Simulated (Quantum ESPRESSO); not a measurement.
# Angle-resolved view of the (100) face of wurtzite CdS (12-atom slab), part 5 of 6

How far below the vacuum do the levels of the (100) face of wurtzite CdS (12-atom slab) lie, and where along the normal do they sit? Spin–orbit coupling is left out of the bands unless a step names it.

Quantum ESPRESSO 7.5; DFT, PBEsol, plane waves, ultrasoft GBRV pseudopotentials, scalar-relativistic.

So far, gap on the k-mesh (eV): step 3 (self-consistent run) 1.39.

**6. Bands by layer**

The bands are solved at chosen points on the fixed potential, and their plane-wave coefficients give each state's share by layer.

bands.in

```
&control
  calculation = 'bands'
  prefix = 'pes'
  outdir = './tmp'
  pseudo_dir = './pp'
  verbosity = 'high'
/
&system
  ibrav = 0
  nat = 12
  ntyp = 2
  ecutwfc = 40.0
  ecutrho = 200.0
  occupations = 'smearing'
  nbnd = 72
  smearing = 'fd'
  degauss = 0.00147
/
&electrons
  conv_thr = 7.2e-08
  mixing_beta = 0.3
  electron_maxstep = 120
  mixing_mode = 'local-TF'
  diago_full_acc = .true.
/
ATOMIC_SPECIES
Cd 112.4140 cd_pbesol_v1.uspp.F.UPF
S 32.0600 s_pbesol_v1.4.uspp.F.UPF
CELL_PARAMETERS angstrom
 4.149999760 0.000000000 0.000000000
 0.000000000 6.736997560 0.000000000
 0.000000000 0.000000000 21.386011160
ATOMIC_POSITIONS crystal
Cd 1.000000000 0.457187070 0.669161610
S 1.000000000 0.116426630 0.702564860
Cd 0.500000000 0.021216480 0.644237420
S 0.500000000 0.635052470 0.639350980
Cd 0.500000000 0.500000000 0.528009000
S 0.500000000 0.125000000 0.528009000
Cd 1.000000000 0.000000000 0.471991000
S 1.000000000 0.625000000 0.471991000
Cd 1.000000000 0.521216480 0.355762580
S 1.000000000 0.135052470 0.360649020
Cd 0.500000000 -0.042812930 0.330838390
S 0.500000000 0.616426630 0.297435140
K_POINTS crystal
36
 0.50000000 0.00000000 0.00000000 1
 0.45833333 0.00000000 0.00000000 1
 0.41666667 0.00000000 0.00000000 1
 0.37500000 0.00000000 0.00000000 1
 0.33333333 0.00000000 0.00000000 1
 0.29166667 0.00000000 0.00000000 1
 ! [... 28 more points ...]
 0.50000000 0.16666667 0.00000000 1
 0.50000000 0.08333333 0.00000000 1
```

Run with:

```sh
> OMP_NUM_THREADS=1 mpirun -n 4 pw.x -nk 4 -in bands.in > bands.out
```

The program printed:

```text
[banner, memory and clock lines left out]
Program PWSCF v.7.5 starts

          URL

     Atomic positions and unit cell read from directory:
     ./tmp/pes.save/

     Message from routine setup:
     using ibrav=0 with symmetry is DISCOURAGED, use correct ibrav instead

     G-vector sticks info

     bravais-lattice index     =            0
     lattice parameter (alat)  =       7.8424  a.u.
     unit-cell volume          =    4034.9750 (a.u.)^3
     number of atoms/cell      =           12
     number of atomic types    =            2
     number of electrons       =       108.00
     number of Kohn-Sham states=           72
     kinetic-energy cutoff     =      40.0000  Ry
     charge density cutoff     =     200.0000  Ry
     Exchange-correlation= SLA  PW   PSX  PSC
                           (   1   4  10   8   0   0   0)

     celldm(1)=   7.842363  celldm(2)=   0.000000  celldm(3)=   0.000000
     celldm(4)=   0.000000  celldm(5)=   0.000000  celldm(6)=   0.000000

     crystal axes: (cart. coord. in units of alat)
               a(1) = (   1.000000   0.000000   0.000000 )
               a(2) = (   0.000000   1.623373   0.000000 )
               a(3) = (   0.000000   0.000000   5.153256 )

     reciprocal axes: (cart. coord. in units 2 pi/alat)
               b(1) = (  1.000000  0.000000  0.000000 )
               b(2) = (  0.000000  0.616001  0.000000 )
               b(3) = (  0.000000  0.000000  0.194052 )

     PseudoPot. # 1 for Cd read from file:
     ./pp/cd_pbesol_v1.uspp.F.UPF
     Pseudo is Ultrasoft + core correction, Zval = 12.0
     Generated by new atomic code, or converted to UPF format
     Using radial grid of  889 points,  6 beta functions with:
                l(1) =   0
                l(2) =   0
                l(3) =   1
                l(4) =   1
                l(5) =   2
                l(6) =   2
     Q(r) pseudized with  6 coefficients,  rinner =    1.000   1.000   1.000
                                                       1.000   1.000

     PseudoPot. # 2 for S  read from file:
     ./pp/s_pbesol_v1.4.uspp.F.UPF
     Pseudo is Ultrasoft + core correction, Zval =  6.0
     Generated by new atomic code, or converted to UPF format
     Using radial grid of  907 points,  6 beta functions with:
                l(1) =   0
                l(2) =   0
                l(3) =   1
                l(4) =   1
                l(5) =   2
                l(6) =   2
     Q(r) pseudized with  8 coefficients,  rinner =    1.300   1.300   1.300
                                                       1.300   1.300

     atomic species   valence    mass     pseudopotential
     Cd               12.00   112.41400     Cd( 1.00)
     S                 6.00    32.06000     S ( 1.00)

      4 Sym. Ops. (no inversion) found ( 2 have fractional translation)

                                    s                        frac. trans.

      isym =  1     identity

 cryst.   s( 1) = (     1          0          0      )
                  (     0          1          0      )
                  (     0          0          1      )

 cart.    s( 1) = (  1.0000000  0.0000000  0.0000000 )
                  (  0.0000000  1.0000000  0.0000000 )
                  (  0.0000000  0.0000000  1.0000000 )

      isym =  2     180 deg rotation - cart. axis [0,1,0]

 cryst.   s( 2) = (    -1          0          0      )    f =(  0.5000000 )
                  (     0          1          0      )       (  0.5000000 )
                  (     0          0         -1      )       (  0.0000000 )

 cart.    s( 2) = ( -1.0000000  0.0000000  0.0000000 )    f =(  0.5000000 )
                  (  0.0000000  1.0000000  0.0000000 )       (  0.8116865 )
                  (  0.0000000  0.0000000 -1.0000000 )       (  0.0000000 )

      isym =  3     inv. 180 deg rotation - cart. axis [0,0,1]

 cryst.   s( 3) = (     1          0          0      )    f =(  0.5000000 )
                  (     0          1          0      )       (  0.5000000 )
                  (     0          0         -1      )       (  0.0000000 )

 cart.    s( 3) = (  1.0000000  0.0000000  0.0000000 )    f =(  0.5000000 )
                  (  0.0000000  1.0000000  0.0000000 )       (  0.8116865 )
                  (  0.0000000  0.0000000 -1.0000000 )       (  0.0000000 )

      isym =  4     inv. 180 deg rotation - cart. axis [1,0,0]

 cryst.   s( 4) = (    -1          0          0      )
                  (     0          1          0      )
                  (     0          0          1      )

 cart.    s( 4) = ( -1.0000000  0.0000000  0.0000000 )
                  (  0.0000000  1.0000000  0.0000000 )
                  (  0.0000000  0.0000000  1.0000000 )

   Cartesian axes

     site n.     atom                  positions (alat units)
         1        Cd     tau(   1) = (   1.0000000   0.7421851   3.4483611  )
         2        S      tau(   2) = (   1.0000000   0.1890038   3.6204966  )
         3        Cd     tau(   3) = (   0.5000000   0.0344423   3.3199203  )
         4        S      tau(   4) = (   0.5000000   1.0309270   3.2947393  )
         5        Cd     tau(   5) = (   0.5000000   0.8116865   2.7209655  )
         6        S      tau(   6) = (   0.5000000   0.2029216   2.7209655  )
         7        Cd     tau(   7) = (   1.0000000   0.0000000   2.4322905  )
         8        S      tau(   8) = (   1.0000000   1.0146081   2.4322905  )
         9        Cd     tau(   9) = (   1.0000000   0.8461288   1.8333356  )
        10        S      tau(  10) = (   1.0000000   0.2192405   1.8585167  )
        11        Cd     tau(  11) = (   0.5000000  -0.0695014   1.7048949  )
        12        S      tau(  12) = (   0.5000000   1.0006903   1.5327594  )

   Crystallographic axes

     site n.     atom                  positions (cryst. coord.)
         1        Cd     tau(   1) = (  1.0000000  0.4571871  0.6691616  )
         2        S      tau(   2) = (  1.0000000  0.1164266  0.7025649  )
         3        Cd     tau(   3) = (  0.5000000  0.0212165  0.6442374  )
         4        S      tau(   4) = (  0.5000000  0.6350525  0.6393510  )
         5        Cd     tau(   5) = (  0.5000000  0.5000000  0.5280090  )
         6        S      tau(   6) = (  0.5000000  0.1250000  0.5280090  )
         7        Cd     tau(   7) = (  1.0000000  0.0000000  0.4719910  )
         8        S      tau(   8) = (  1.0000000  0.6250000  0.4719910  )
         9        Cd     tau(   9) = (  1.0000000  0.5212165  0.3557626  )
        10        S      tau(  10) = (  1.0000000  0.1350525  0.3606490  )
        11        Cd     tau(  11) = (  0.5000000 -0.0428129  0.3308384  )
        12        S      tau(  12) = (  0.5000000  0.6164266  0.2974351  )

     number of k points=    36  Fermi-Dirac smearing, width (Ry)=  0.0015
                       cart. coord. in units 2pi/alat
        k(    1) = (   0.5000000   0.0000000   0.0000000), wk =   0.0555556
        k(    2) = (   0.4583333   0.0000000   0.0000000), wk =   0.0555556
        k(    3) = (   0.4166667   0.0000000   0.0000000), wk =   0.0555556
        k(    4) = (   0.3750000   0.0000000   0.0000000), wk =   0.0555556
        k(    5) = (   0.3333333   0.0000000   0.0000000), wk =   0.0555556
        k(    6) = (   0.2916667   0.0000000   0.0000000), wk =   0.0555556
        k(    7) = (   0.2500000   0.0000000   0.0000000), wk =   0.0555556
        k(    8) = (   0.2083333   0.0000000   0.0000000), wk =   0.0555556
        k(    9) = (   0.1666667   0.0000000   0.0000000), wk =   0.0555556
        k(   10) = (   0.1250000   0.0000000   0.0000000), wk =   0.0555556
        k(   11) = (   0.0833333   0.0000000   0.0000000), wk =   0.0555556
        k(   12) = (   0.0416667   0.0000000   0.0000000), wk =   0.0555556
        k(   13) = (   0.0000000   0.0000000   0.0000000), wk =   0.0555556
        k(   14) = (   0.0000000   0.0513334   0.0000000), wk =   0.0555556
        k(   15) = (   0.0000000   0.1026669   0.0000000), wk =   0.0555556
        k(   16) = (   0.0000000   0.1540003   0.0000000), wk =   0.0555556
[...]
cryst. coord.
[...]
k(   29) = (   0.4166667   0.5000000   0.0000000), wk =   0.0555556
        k(   30) = (   0.4583333   0.5000000   0.0000000), wk =   0.0555556
        k(   31) = (   0.5000000   0.5000000   0.0000000), wk =   0.0555556
        k(   32) = (   0.5000000   0.4166667   0.0000000), wk =   0.0555556
        k(   33) = (   0.5000000   0.3333333   0.0000000), wk =   0.0555556
        k(   34) = (   0.5000000   0.2500000   0.0000000), wk =   0.0555556
        k(   35) = (   0.5000000   0.1666667   0.0000000), wk =   0.0555556
        k(   36) = (   0.5000000   0.0833333   0.0000000), wk =   0.0555556

     Dense  grid:   192811 G-vectors     FFT dimensions: (  36,  60, 192)

     Smooth grid:   137855 G-vectors     FFT dimensions: (  32,  54, 180)

     Dynamical RAM for                 wfc:      18.94 MB

     Dynamical RAM for     wfc (w. buffer):      18.94 MB

     Dynamical RAM for           str. fact:       5.88 MB

     Dynamical RAM for           local pot:       0.00 MB

     Dynamical RAM for          nlocal pot:      56.81 MB

     Dynamical RAM for                qrad:       2.27 MB

     Dynamical RAM for          rho,v,vnew:      18.32 MB

     Dynamical RAM for           G-vectors:      12.08 MB

     Dynamical RAM for          h,s,v(r/c):       0.95 MB

     Dynamical RAM for          <psi|beta>:       0.24 MB

     Dynamical RAM for                 psi:      37.88 MB

     Dynamical RAM for                hpsi:      37.88 MB

     Dynamical RAM for                spsi:      37.88 MB

     Dynamical RAM for      wfcinit/wfcrot:      38.00 MB

     Dynamical RAM for           addusdens:     143.42 MB

     Check: negative core charge=   -0.000001

     The potential is recalculated from file :
     ./tmp/pes.save/charge-density

     negative rho (up, down):  1.239E-01 0.000E+00
     Starting wfcs are   78 randomized atomic wfcs

     Band Structure Calculation
     Davidson diagonalization with overlap

     Computing kpt #:     1  of     9 on this pool

     Computing kpt #:     2  of     9 on this pool
     c_bands:  1 eigenvalues not converged

     Computing kpt #:     3  of     9 on this pool

     Computing kpt #:     4  of     9 on this pool

     Computing kpt #:     5  of     9 on this pool

     Computing kpt #:     6  of     9 on this pool

     Computing kpt #:     7  of     9 on this pool

     Computing kpt #:     8  of     9 on this pool

     Computing kpt #:     9  of     9 on this pool

     ethr =  6.67E-11,  avg # of iterations = 96.5

     End of band structure calculation

          k = 0.5000 0.0000 0.0000 ( 17296 PWs)   bands (ev):

   -12.3309 -12.3309 -12.0301 -12.0301 -11.6557 -11.6557  -7.9427  -7.9427
    -7.9243  -7.9243  -7.8381  -7.8381  -7.8074  -7.8074  -7.7826  -7.7826
    -7.7228  -7.7228  -7.6564  -7.6564  -7.5841  -7.5841  -7.5173  -7.5173
    -7.4279  -7.4279  -7.3453  -7.3453  -7.3129  -7.3129  -7.1662  -7.1662
    -6.9612  -6.9612  -6.8525  -6.8525  -4.2817  -4.2817  -4.0924  -4.0924
    -3.4824  -3.4824  -2.9913  -2.9913  -2.4225  -2.4225  -1.9153  -1.9153
    -1.6947  -1.6947  -1.3138  -1.3138  -1.0237  -1.0237   3.2935   3.2935
     3.6545   3.6545   3.8695   3.8695   4.2526   4.2526   5.6234   5.6234
     5.7535   5.7535   6.3823   6.3823   6.5700   6.5700   7.4069   7.4069

          k = 0.4583 0.0000 0.0000 ( 17288 PWs)   bands (ev):

   -12.3409 -12.3293 -12.0453 -12.0186 -11.6572 -11.6571  -7.9540  -7.9480
    -7.9217  -7.9215  -7.8412  -7.8317  -7.8070  -7.8066  -7.7864  -7.7863
    -7.7417  -7.7047  -7.6616  -7.6548  -7.5903  -7.5788  -7.5308  -7.5066
    -7.4337  -7.4288  -7.3633  -7.3377  -7.3215  -7.3039  -7.1937  -7.1600
    -6.9681  -6.9359  -6.8657  -6.8443  -4.2888  -4.2503  -4.1376  -4.0155
    -3.5217  -3.3889  -3.0203  -2.9744  -2.5420  -2.3010  -1.9236  -1.9214
    -1.7538  -1.5675  -1.4112  -1.2078  -1.0358  -1.0011   3.2587   3.3293
[...]
k = 0.4167 0.0000 0.0000 ( 17296 PWs)   bands (ev):

[...]
k = 0.3750 0.0000 0.0000 ( 17254 PWs)   bands (ev):

[...]
k = 0.3333 0.0000 0.0000 ( 17248 PWs)   bands (ev):

[...]
k = 0.2917 0.0000 0.0000 ( 17244 PWs)   bands (ev):

[...]
k = 0.2500 0.0000 0.0000 ( 17218 PWs)   bands (ev):

[...]
k = 0.2083 0.0000 0.0000 ( 17208 PWs)   bands (ev):

[...]
k = 0.1667 0.0000 0.0000 ( 17206 PWs)   bands (ev):

[...]
k = 0.1250 0.0000 0.0000 ( 17210 PWs)   bands (ev):

[...]
k = 0.0833 0.0000 0.0000 ( 17193 PWs)   bands (ev):

[...]
k = 0.0417 0.0000 0.0000 ( 17189 PWs)   bands (ev):

[...]
k = 0.0000 0.0000 0.0000 ( 17227 PWs)   bands (ev):

[...]
k = 0.0000 0.0513 0.0000 ( 17165 PWs)   bands (ev):

[...]
k = 0.0000 0.1027 0.0000 ( 17193 PWs)   bands (ev):

[...]
k = 0.0000 0.1540 0.0000 ( 17196 PWs)   bands (ev):

[...]
k = 0.4167 0.3080 0.0000 ( 17248 PWs)   bands (ev):

[...]
k = 0.4583 0.3080 0.0000 ( 17260 PWs)   bands (ev):

[...]
k = 0.5000 0.3080 0.0000 ( 17280 PWs)   bands (ev):

[...]
k = 0.5000 0.2567 0.0000 ( 17254 PWs)   bands (ev):

[...]
k = 0.5000 0.2053 0.0000 ( 17238 PWs)   bands (ev):

[...]
k = 0.5000 0.1540 0.0000 ( 17244 PWs)   bands (ev):

[...]
k = 0.5000 0.1027 0.0000 ( 17272 PWs)   bands (ev):

[...]
k = 0.5000 0.0513 0.0000 ( 17298 PWs)   bands (ev):

[...]
-7.9262  -7.9262  -7.8372  -7.8372  -7.8076  -7.8076  -7.7828  -7.7828
    -7.7239  -7.7239  -7.6555  -7.6555  -7.5843  -7.5843  -7.5170  -7.5170
    -7.4306  -7.4306  -7.3443  -7.3443  -7.3102  -7.3102  -7.1661  -7.1661
    -6.9647  -6.9647  -6.8574  -6.8574  -4.3064  -4.3064  -4.0997  -4.0997
    -3.5450  -3.5450  -2.9003  -2.9003  -2.4064  -2.4064  -1.8914  -1.8914
    -1.6526  -1.6526  -1.3318  -1.3318  -1.0307  -1.0307   3.2170   3.2170
     3.6805   3.6805   3.8651   3.8651   4.3144   4.3144   5.5650   5.5650
     5.7051   5.7051   6.4054   6.4054   6.5709   6.5709   7.3466   7.3466

     XML data file, pseudopotentials, collected wavefunctions

                                        0.00s GPU  (     872 calls)
```

It took 11 min on 4 MPI ranks of Arm Neoverse V1, shared host.

A(k,E), total over k along the path and E. Zero: valence-band maximum.

Ten even steps from '_' (0.1 eV⁻¹) to '@' (11.6 eV⁻¹), each cell a mean:
```
::--====--==----::====--==--==----==========++++++==::________________..::
::::::::::--====--::::::::::--++++==------====----::::----::::::::++++==::
__________....__..::::::::::..____..::::::......::::::----------++--______
----======----==++==........::::::::::::----::::--++----::----......------
++++++++--::--::::..::::::::::::::::..::--++======--======++++++========++
__......::::....__..::::::::::::::--==--==::::::..::::::::::::::::--::::__
____________............____....::::::::__________________________________
________________......______....__________________________________________
______________________......______________________________________________
__________________________________________________________________________
____________________..::--::::..__________________________________________
....::::----++++**********##******++**++++==--::::::::________________....
==++++==============--::::::====++##@@**####@@%%%%%%%%@@%%@@@@**%%##**++==
++======--::::::::::------==----==--..::------==------==******%%##------++
----..::--++++====--::........--..::::::--::::..::::::..__________==++----
----======----::::::::::::::::....::------::--==--::__________________::--
::--::::::::::::::..........::::::..::::::::::::========::::....::::--==::
==----::::......::..::::::::......________________..::--==++**++++++----==
__________________________________________________________________________
__________________________________________________________________________
__________________________________________________________________________
##********++++++++============--------------::--======++++++++****########
```
Columns: k along the path (Å⁻¹) from 0 to 2.45 (not evenly spaced); rows upwards: E (eV) from -6.95 to 6.45.

A(k,E), top over k along the path and E. Zero: valence-band maximum.

Ten even steps from '0' (0.02 eV⁻¹) to '9' (4.40 eV⁻¹), each cell a mean:
```
2333343223322233333333444420000000012
2222223321111123333234422112111114542
0000011011222210011111012222222242000
2333332344111122222222222433222101232
4444322221222222221334444344566554444
0111221101211111123232221111111112220
0000001111110111222200000000000000000
0000000011100011000000000000000000000
0000000000001000000000000000000000000
0000000000000000000000000000000000000
0000000000123221000000000000000000000
1122234566655556656554333220000000011
3444443332211133457555866678899676543
4443211123333433321222233333444664434
2211244442211112122222201210000002322
2334333111111111122322343200000000022
2222222221111121211111123343221122332
3332211011222110000000000012345444333
0000000000000000000000000000000000000
0000000000000000000000000000000000000
0000000000000000000000000000000000000
7766655554444443333333334445555667777
```
Columns: k along the path (Å⁻¹) from 0 to 2.45 (not evenly spaced); rows upwards: E (eV) from -6.95 to 6.45.

(Continued in part 6 of 6.)

[Logs are printed without paths, hosts, clocks, repeated set-up lines and the standing remarks that a program may print on its own settings, such as how far it seeks lower states.]

[Hosts, paths, dates, database ids (printed as entryN), source tags and the programs' standing remarks are cut or masked in the printed files.]

[Maps of the electrostatic potential energy from the unnamed code leave out the sawtooth potential of an applied field or a dipole correction, so their vacuum need not be flat; work functions include it.]
